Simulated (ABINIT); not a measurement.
# A GW run on Ca2Pb (Fm-3m) in ABINIT, with inputs changed, part 2 of 2

What do changed inputs do to GW on Ca2Pb (Fm-3m)?

ABINIT 10.8.3.22 (patched build); PBEsol and many-body steps on it, plane waves. Known limits of the many-body steps: not at the basis limit; exchange with frozen shells missing; mesh may overstate the screening; no spin-orbit coupling; coarse k mesh.

So far. Step 4 (No symmetry in the self-energy): Against G0W0 in ABINIT (2×2×2 mesh, 53 bands, screening to 87.1 eV, Godby-Needs plasmon pole), the gap moves by +0.000 eV. Step 5 (Broadening of the poles): Against G0W0 in ABINIT (2×2×2 mesh, 53 bands, screening to 87.1 eV, Godby-Needs plasmon pole), the gap moves by −0.019 eV.

## (6) Exchange cutoff

Level of this step: G0W0 on PBEsol, plane waves, norm-conserving pseudopotentials (ABINIT).

run.abi

```
acell 3*1.0 Angstrom
rprim 
  0.000000000000 3.801573480000 3.801573480000
  3.801573480000 0.000000000000 3.801573480000
  3.801573480000 3.801573480000 0.000000000000
ntypat 2
znucl 20 82
natom 3
typat 1 1 2
xred 
  0.750000000000 0.750000000000 0.750000000000
  0.250000000000 0.250000000000 0.250000000000
  0.000000000000 0.000000000000 0.000000000000
pp_dirpath "pseudos"
pseudos "Ca.upf, Pb.upf"
ecut 28
ngkpt 2 2 2
nshiftk 1
shiftk 0 0 0
kptopt 1
chksymbreak 0
istwfk *1
occopt 1
irdwfk 1
optdriver 4
nband 53
gwcalctyp 0
ecutsigx 4.2
symsigma 1
nkptgw 3
kptgw 
  0.5000000000 0.0000000000 0.0000000000
  0.5000000000 0.5000000000 0.0000000000
  0.0000000000 0.0000000000 0.0000000000
bdgw 
  16 20
  16 19
  15 20
ecuteps 3.2
irdscr 1
ppmodel 1
indata_prefix "in"
outdata_prefix "out"
tmpdata_prefix "tmp"
```

Command:

```sh
> abinit run.abi > log
```

Output:

```text
.Version 10.8.3.22 of ABINIT. v10.8.2 released Aug 2026.

 Symmetries : space group Fm -3 m (#225); Bravais cF (face-center cubic)
[... echo of the input left out ...]
== DATASET  1 ==================================================================
-   mpi_nproc: 1, omp_nthreads: -1 (-1 if OMP is not activated)

--- !DatasetInfo
iteration_state: {dtset: 1, }
dimensions: {natom: 3, nkpt: 3, mband: 53, nsppol: 1, nspinor: 1, nspden: 1, mpw: 5252, }
cutoff_energies: {ecut:  28.0, pawecutdg:  -1.0, }
electrons: {nelect:   3.40000000E+01, charge:   0.00000000E+00, occopt:   1.00000000E+00, tsmear:   1.00000000E-02, }

 SIGMA: Calculation of the GW corrections

 Based on a program developped by R.W. Godby, V. Olevano, G. Onida, and L. Reining.
 Incorporated in ABINIT by V. Olevano, G.-M. Rignanese, and M. Torrent.
.Using double precision arithmetic ; gwpc =  8

[... cell and pseudopotentials left out ...]
--------------------------------------------------------------------------------

 ==== K-mesh for the wavefunctions ====
 Number of points in the irreducible wedge :     3
[... list of points left out ...]
 Together with 48 symmetry operations and time-reversal symmetry
 yields     8 points in the full Brillouin Zone.

 ==== Q-mesh for screening function ====
 Number of points in the irreducible wedge :     3
[... list of points left out ...]
 Together with 48 symmetry operations and time-reversal symmetry
 yields     8 points in the full Brillouin Zone.

 vcoul_init : cutoff-mode = AUXILIARY_FUNCTION
 q-points for optical limit:   1
     1)      0.000010    0.000020    0.000030
 setmesh: FFT mesh size selected  =    36x   36x   36
          total number of points  =        46656

 Number of electrons calculated from density =   34.0000; Expected =   34.0000
[...]
Perturbative Calculation

--- !SelfEnergy_ee
iteration_state: {dtset: 1, }
kpoint     : [   0.500,    0.000,    0.000, ]
spin       : 1
KS_gap     :    2.118
QP_gap     :    2.780
Delta_QP_KS:    0.662
data: !SigmaeeData |
     Band     E0 <VxcDFT>   SigX SigC(E0)      Z dSigC/dE  Sig(E)    E-E0       E
       16   3.430 -10.400 -11.394   1.523   0.815  -0.226  -9.968   0.432   3.861
       17   3.430 -10.400 -11.394   1.523   0.815  -0.226  -9.968   0.432   3.861
       18   5.548  -8.930  -4.059  -3.498   0.796  -0.256  -7.836   1.094   6.641
[...]
--- !SelfEnergy_ee
iteration_state: {dtset: 1, }
kpoint     : [   0.500,    0.500,    0.000, ]
spin       : 1
KS_gap     :    0.702
QP_gap     :    1.483
Delta_QP_KS:    0.781
data: !SigmaeeData |
     Band     E0 <VxcDFT>   SigX SigC(E0)      Z dSigC/dE  Sig(E)    E-E0       E
[...]
--- !SelfEnergy_ee
iteration_state: {dtset: 1, }
kpoint     : [   0.000,    0.000,    0.000, ]
spin       : 1
KS_gap     :    1.095
QP_gap     :    1.352
Delta_QP_KS:    0.256
data: !SigmaeeData |
     Band     E0 <VxcDFT>   SigX SigC(E0)      Z dSigC/dE  Sig(E)    E-E0       E
[...]
19   5.308 -11.515  -4.835  -3.967   0.744  -0.345  -9.498   2.017   7.325
       20   5.308 -11.515  -4.835  -3.967   0.744  -0.345  -9.498   2.017   7.325

 New Fermi energy :        1.623868E-01 Ha ,    4.418770E+00 eV

 === QP Band Gaps ===
  >>>> For spin  1
   Minimum direct gap =   1.3516 [eV], located at k-point      :   0.0000  0.0000  0.0000
   Fundamental gap    =   1.1149 [eV], Top of valence bands at :   0.5000  0.0000  0.0000
                                       Bottom of conduction at :   0.5000  0.5000  0.0000

== END DATASET(S) ==============================================================
================================================================================

 -outvars: echo values of variables after computation  --------
           etotal      0.0000000000E+00
            nband          53
             nkpt           3
          spgroup         225
 [... the other variables as echoed above ...]

 Calculation completed.
```

Wall time 8.2 s (1 MPI rank of Arm Neoverse V2, shared host); peak memory 0.22 GiB.

This step gave:

* G0W0 gap on the points computed: 1.115 eV
* starting gap on the mesh: 0.6275 eV
* k of the valence top: 0.5, 0, 0
* k of the conduction bottom: 0.5, 0.5, 0
* Z at the valence top: 0.815
* Z at the conduction bottom: 0.822
* least direct G0W0 gap on the computed points: 1.351 eV

## (7) Smaller part of the screening matrix

Changes to run.abi since step 6:

```diff
@@ -27,3 +27,3 @@
 gwcalctyp 0
-ecutsigx 4.2
+ecutsigx 28
 symsigma 1
@@ -38,3 +38,3 @@
   15 20
-ecuteps 3.2
+ecuteps 1.6
 irdscr 1
```

Command:

```sh
> abinit run.abi > log
```

Output:

```text
.Version 10.8.3.22 of ABINIT. v10.8.2 released Aug 2026.

 Symmetries : space group Fm -3 m (#225); Bravais cF (face-center cubic)
[... echo of the input left out ...]
== DATASET  1 ==================================================================
-   mpi_nproc: 1, omp_nthreads: -1 (-1 if OMP is not activated)

--- !DatasetInfo
iteration_state: {dtset: 1, }
dimensions: {natom: 3, nkpt: 3, mband: 53, nsppol: 1, nspinor: 1, nspden: 1, mpw: 5252, }
cutoff_energies: {ecut:  28.0, pawecutdg:  -1.0, }
electrons: {nelect:   3.40000000E+01, charge:   0.00000000E+00, occopt:   1.00000000E+00, tsmear:   1.00000000E-02, }

 SIGMA: Calculation of the GW corrections

 Based on a program developped by R.W. Godby, V. Olevano, G. Onida, and L. Reining.
 Incorporated in ABINIT by V. Olevano, G.-M. Rignanese, and M. Torrent.
.Using double precision arithmetic ; gwpc =  8

[... cell and pseudopotentials left out ...]
--------------------------------------------------------------------------------

 ==== K-mesh for the wavefunctions ====
 Number of points in the irreducible wedge :     3
[... list of points left out ...]
 Together with 48 symmetry operations and time-reversal symmetry
 yields     8 points in the full Brillouin Zone.

 ==== Q-mesh for screening function ====
 Number of points in the irreducible wedge :     3
[... list of points left out ...]
 Together with 48 symmetry operations and time-reversal symmetry
 yields     8 points in the full Brillouin Zone.

 vcoul_init : cutoff-mode = AUXILIARY_FUNCTION
 q-points for optical limit:   1
     1)      0.000010    0.000020    0.000030
 setmesh: FFT mesh size selected  =    50x   50x   50
          total number of points  =       125000

 Number of electrons calculated from density =   34.0000; Expected =   34.0000
[...]
Perturbative Calculation

--- !SelfEnergy_ee
iteration_state: {dtset: 1, }
kpoint     : [   0.500,    0.000,    0.000, ]
spin       : 1
KS_gap     :    2.118
QP_gap     :    2.674
Delta_QP_KS:    0.556
data: !SigmaeeData |
     Band     E0 <VxcDFT>   SigX SigC(E0)      Z dSigC/dE  Sig(E)    E-E0       E
       16   3.430 -10.400 -11.702   1.521   0.818  -0.223 -10.221   0.179   3.608
       17   3.430 -10.400 -11.702   1.521   0.818  -0.223 -10.221   0.179   3.608
       18   5.548  -8.930  -4.459  -3.548   0.797  -0.255  -8.195   0.735   6.283
[...]
--- !SelfEnergy_ee
iteration_state: {dtset: 1, }
kpoint     : [   0.500,    0.500,    0.000, ]
spin       : 1
KS_gap     :    0.702
QP_gap     :    1.377
Delta_QP_KS:    0.675
data: !SigmaeeData |
     Band     E0 <VxcDFT>   SigX SigC(E0)      Z dSigC/dE  Sig(E)    E-E0       E
[...]
--- !SelfEnergy_ee
iteration_state: {dtset: 1, }
kpoint     : [   0.000,    0.000,    0.000, ]
spin       : 1
KS_gap     :    1.095
QP_gap     :    1.364
Delta_QP_KS:    0.269
data: !SigmaeeData |
     Band     E0 <VxcDFT>   SigX SigC(E0)      Z dSigC/dE  Sig(E)    E-E0       E
[...]
19   5.308 -11.515  -5.643  -4.043   0.746  -0.341 -10.151   1.364   6.672
       20   5.308 -11.515  -5.643  -4.043   0.746  -0.341 -10.151   1.364   6.672

 New Fermi energy :        1.522544E-01 Ha ,    4.143055E+00 eV

 === QP Band Gaps ===
  >>>> For spin  1
   Minimum direct gap =   1.3644 [eV], located at k-point      :   0.0000  0.0000  0.0000
   Fundamental gap    =   1.0691 [eV], Top of valence bands at :   0.5000  0.0000  0.0000
                                       Bottom of conduction at :   0.5000  0.5000  0.0000

== END DATASET(S) ==============================================================
================================================================================

 -outvars: echo values of variables after computation  --------
           etotal      0.0000000000E+00
            nband          53
             nkpt           3
          spgroup         225
 [... the other variables as echoed above ...]

 Calculation completed.
```

Wall time 5 s (1 MPI rank); peak memory 0.25 GiB.

This step gave:

* G0W0 gap on the points computed: 1.070 eV
* starting gap on the mesh: 0.6275 eV
* k of the valence top: 0.5, 0, 0
* k of the conduction bottom: 0.5, 0.5, 0
* Z at the valence top: 0.818
* Z at the conduction bottom: 0.823
* least direct G0W0 gap on the computed points: 1.364 eV

## (8) Another k mesh than the file's

Changes to run.abi since step 7:

```diff
@@ -16,3 +16,3 @@
 ecut 28
-ngkpt 2 2 2
+ngkpt 3 3 3
 nshiftk 1
@@ -38,3 +38,3 @@
   15 20
-ecuteps 1.6
+ecuteps 3.2
 irdscr 1
```

Command:

```sh
> abinit run.abi > log
```

Output:

```text
.Version 10.8.3.22 of ABINIT. v10.8.2 released Aug 2026.

 Symmetries : space group Fm -3 m (#225); Bravais cF (face-center cubic)
================================================================================
 Values of the parameters that define the memory need of the present run
     intxc =       0    ionmov =       0      iscf =       7    lmnmax =       6
     lnmax =       6     mgfft =      50  mpssoang =       3    mqgrid =    3001
     natom =       3  nloc_mem =       1    nspden =       1   nspinor =       1
    nsppol =       1      nsym =      48    n1xccc =    2501    ntypat =       2
    occopt =       1   xclevel =       2
-    mband =          53        mffmem =           1         mkmem =           4
       mpw =        5261          nfft =      125000          nkpt =           4
================================================================================
  Rough estimation (10% accuracy) of disk space for files :
================================================================================

--------------------------------------------------------------------------------
------------- Echo of variables that govern the present computation ------------
--------------------------------------------------------------------------------
 -outvars: echo values of preprocessed input variables --------
            acell      1.8897261259E+00  1.8897261259E+00  1.8897261259E+00 Bohr

             bdgw          16      20      16      19      15      20
      chksymbreak           0
             ecut      2.80000000E+01 Hartree
          ecuteps      3.20000000E+00 Hartree
         ecutsigx      2.80000000E+01 Hartree
          ecutwfn      2.80000000E+01 Hartree
-          fftalg         112
           irdscr           1
           irdwfk           1

[...]
SIGMA: Calculation of the GW corrections

 Based on a program developped by R.W. Godby, V. Olevano, G. Onida, and L. Reining.
 Incorporated in ABINIT by V. Olevano, G.-M. Rignanese, and M. Torrent.
.Using double precision arithmetic ; gwpc =  8

 Real(R)+Recip(G) space primitive vectors, cartesian coordinates (Bohr,Bohr^-1):
 R(1)=  0.0000000  7.1839327  7.1839327  G(1)= -0.0695998  0.0695998  0.0695998
 R(2)=  7.1839327  0.0000000  7.1839327  G(2)=  0.0695998 -0.0695998  0.0695998
 R(3)=  7.1839327  7.1839327  0.0000000  G(3)=  0.0695998  0.0695998 -0.0695998
 Unit cell volume ucvol=  7.4150958E+02 bohr^3
 Angles (23,13,12)=  6.00000000E+01  6.00000000E+01  6.00000000E+01 degrees

--- Pseudopotential description ------------------------------------------------
- Ca Generated using ONCVPSP code by D. R. Hamann
- 20.00000  10.00000  180301                  znucl, zion, pspdat
12 -116133 2 -1 1746                          pspcod,pspxc,lmax,lloc,mmax
     nproj     2     2     2
  pspatm : epsatm=   12.46101000
         --- l  ekb(1:nproj) -->
[...]
pspatm: atomic psp has been read  and splines computed

- Pb Generated using ONCVPSP code by D. R. Hamann
- 82.00000  14.00000  180301                  znucl, zion, pspdat
12 -116133 2 -1 1678                          pspcod,pspxc,lmax,lloc,mmax
     nproj     2     2     2
  pspatm : epsatm=   44.32674817
         --- l  ekb(1:nproj) -->
[...]
1    4.272336    0.573876
             2   -3.251371   -0.847363
 pspatm: atomic psp has been read  and splines computed

   2.35445812E+03                                ecore*ucvol(ha*bohr**3)
--------------------------------------------------------------------------------

--- !ERROR
message: |
    Cannot continue, basic dimensions/parameters reported in the header do not agree with input file.
    Check consistency between the content of the WFK external file and the input file.

--- from the log ---
Cannot continue, basic dimensions/parameters reported in the header do not agree with input file.
    Check consistency between the content of the WFK external file and the input file.
```

The job ended after 1.4 s (1 MPI rank; peak memory 0.05 GiB).

The run stopped with an error after 1.4 s.

The program's words: Cannot continue, basic dimensions/parameters reported in the header do not agree with input file. Check consistency between the content of the WFK external file and the input file.

The fault put into this input: another k mesh than the file's.

## (9) Screening cutoff above the file's

Changes to run.abi since step 8:

```diff
@@ -16,3 +16,3 @@
 ecut 28
-ngkpt 3 3 3
+ngkpt 2 2 2
 nshiftk 1
@@ -38,3 +38,3 @@
   15 20
-ecuteps 3.2
+ecuteps 12.8
 irdscr 1
```

Command:

```sh
> abinit run.abi > log
```

Output:

```text
.Version 10.8.3.22 of ABINIT. v10.8.2 released Aug 2026.

 Symmetries : space group Fm -3 m (#225); Bravais cF (face-center cubic)
[... echo of the input left out ...]
== DATASET  1 ==================================================================
-   mpi_nproc: 1, omp_nthreads: -1 (-1 if OMP is not activated)

--- !DatasetInfo
iteration_state: {dtset: 1, }
dimensions: {natom: 3, nkpt: 3, mband: 53, nsppol: 1, nspinor: 1, nspden: 1, mpw: 5252, }
cutoff_energies: {ecut:  28.0, pawecutdg:  -1.0, }
electrons: {nelect:   3.40000000E+01, charge:   0.00000000E+00, occopt:   1.00000000E+00, tsmear:   1.00000000E-02, }

 SIGMA: Calculation of the GW corrections

 Based on a program developped by R.W. Godby, V. Olevano, G. Onida, and L. Reining.
 Incorporated in ABINIT by V. Olevano, G.-M. Rignanese, and M. Torrent.
.Using double precision arithmetic ; gwpc =  8

[... cell and pseudopotentials left out ...]
--------------------------------------------------------------------------------

 ==== K-mesh for the wavefunctions ====
 Number of points in the irreducible wedge :     3
[... list of points left out ...]
 Together with 48 symmetry operations and time-reversal symmetry
 yields     8 points in the full Brillouin Zone.

 ==== Q-mesh for screening function ====
 Number of points in the irreducible wedge :     3
[... list of points left out ...]
 Together with 48 symmetry operations and time-reversal symmetry
 yields     8 points in the full Brillouin Zone.

 vcoul_init : cutoff-mode = AUXILIARY_FUNCTION
 q-points for optical limit:   1
     1)      0.000010    0.000020    0.000030
 setmesh: FFT mesh size selected  =    50x   50x   50
          total number of points  =       125000

 Number of electrons calculated from density =   34.0000; Expected =   34.0000
[...]
Perturbative Calculation

--- !SelfEnergy_ee
iteration_state: {dtset: 1, }
kpoint     : [   0.500,    0.000,    0.000, ]
spin       : 1
KS_gap     :    2.118
QP_gap     :    2.713
Delta_QP_KS:    0.595
data: !SigmaeeData |
     Band     E0 <VxcDFT>   SigX SigC(E0)      Z dSigC/dE  Sig(E)    E-E0       E
       16   3.430 -10.400 -11.702   1.523   0.815  -0.226 -10.219   0.181   3.610
       17   3.430 -10.400 -11.702   1.523   0.815  -0.226 -10.219   0.181   3.610
       18   5.548  -8.930  -4.459  -3.498   0.796  -0.256  -8.155   0.775   6.323
[...]
--- !SelfEnergy_ee
iteration_state: {dtset: 1, }
kpoint     : [   0.500,    0.500,    0.000, ]
spin       : 1
KS_gap     :    0.702
QP_gap     :    1.410
Delta_QP_KS:    0.708
data: !SigmaeeData |
     Band     E0 <VxcDFT>   SigX SigC(E0)      Z dSigC/dE  Sig(E)    E-E0       E
[...]
--- !SelfEnergy_ee
iteration_state: {dtset: 1, }
kpoint     : [   0.000,    0.000,    0.000, ]
spin       : 1
KS_gap     :    1.095
QP_gap     :    1.400
Delta_QP_KS:    0.304
data: !SigmaeeData |
     Band     E0 <VxcDFT>   SigX SigC(E0)      Z dSigC/dE  Sig(E)    E-E0       E
[...]
19   5.308 -11.515  -5.643  -3.967   0.744  -0.345 -10.098   1.416   6.725
       20   5.308 -11.515  -5.643  -3.967   0.744  -0.345 -10.098   1.416   6.725

 New Fermi energy :        1.528104E-01 Ha ,    4.158182E+00 eV

 === QP Band Gaps ===
  >>>> For spin  1
   Minimum direct gap =   1.3997 [eV], located at k-point      :   0.0000  0.0000  0.0000
   Fundamental gap    =   1.0960 [eV], Top of valence bands at :   0.5000  0.0000  0.0000
                                       Bottom of conduction at :   0.5000  0.5000  0.0000

== END DATASET(S) ==============================================================
================================================================================

 -outvars: echo values of variables after computation  --------
           etotal      0.0000000000E+00
            nband          53
             nkpt           3
          spgroup         225
 [... the other variables as echoed above ...]

 Calculation completed.
```

Wall time 8 s (1 MPI rank); peak memory 0.26 GiB.

The run ended normally, though the input holds a fault or crude settings.

The fault put into this input: screening cutoff above the file's. It printed a gap of 1.10 eV, the value of the sound run: the program fell back on what its files hold, so an unchanged gap is no proof of convergence.

## (10) The runs together

Times are wall times on 1 MPI rank of Arm Neoverse V2, shared host, good to a factor of about two. A run's time includes the screening step that it read.

```
                                 run   mesh  bands  screening cutoff (eV)  DFT gap (eV)  gap on the mesh (eV)  direct (eV)  ε∞ used  time
                                base  2×2×2     53                   87.1         0.627                 1.096        1.400    59.47  17 s
      no symmetry in the self-energy  2×2×2     53                   87.1         0.627                 1.096        1.399    59.47  24 s
             broadening of the poles  2×2×2     53                   87.1         0.627                 1.077        1.384    59.47  17 s
                     exchange cutoff  2×2×2     53                   87.1         0.627                 1.115        1.351    59.47  17 s
smaller part of the screening matrix  2×2×2     53                   43.5         0.627                 1.070        1.364    59.47  14 s
```

## (11) Outcome

| Property | Result |
| --- | --- |
| base | 1.096 eV |
| no symmetry in the self-energy | 1.096 eV |
| broadening of the poles | 1.077 eV |
| exchange cutoff | 1.115 eV |
| smaller part of the screening matrix | 1.070 eV |
| known limits | not at the basis limit; exchange with frozen shells missing; mesh may overstate the screening; no spin-orbit coupling; coarse k mesh |

**Reading.** No symmetry in the self-energy: no change against base (keys changed: symsigma). Broadening of the poles: −0.019 eV against base (keys changed: zcut). Exchange cutoff: +0.019 eV against base (keys changed: ecutsigx). Smaller part of the screening matrix: −0.026 eV against base (keys changed: ecuteps). Bands and cutoff are finite, so the gap is not at the basis limit. The miss can reach some tenths of an eV and take either sign; the mesh is an error of its own. The 2×2×2 mesh is coarse for this cell, which bears on the long-range parts of exchange and screening. Where an edge is built on 6p states of lead, bismuth or thallium, scalar-relativistic gaps usually stand too wide, by a few tenths to over one eV. The norm-conserving file of at least one element keeps a d shell over frozen s and p shells of the same row. Exchange with those shells is missing from the self-energy, an error of 0.3 to 0.9 eV in cases checked, whose sign depends on which edge lies on those atoms. For the PBEsol start: The RPA ε∞ on this mesh reaches over 25; with a narrow direct gap a coarse mesh can overstate it, and the correction is then too small. The many-body steps are scalar-relativistic: spin-orbit coupling is not in them.

[Paths, hosts, dates, memory and timing lines, banners, echoed tables and standing remarks are left out of the program output.]

[Logs are printed without paths, hosts, clocks, repeated set-up lines and the standing remarks that a program may print on its own settings, such as how far it seeks lower states.]

[Runs of the session that timed out or met a known fault of the program may be left out.]

[Hosts, paths, dates, database ids (printed as entryN), source tags and the programs' standing remarks are cut or masked in the printed files.]

[G0W0 gaps are taken among the corrected bands and points alone; a level outside them can change the order at an edge.]

[Where the unnamed code stands beside ABINIT at settings called matched, ABINIT's density can come from a denser mesh and the files from another edition; pairs whose starting gaps differed by over 0.03 eV were left out, so agreement reads better than it is.]
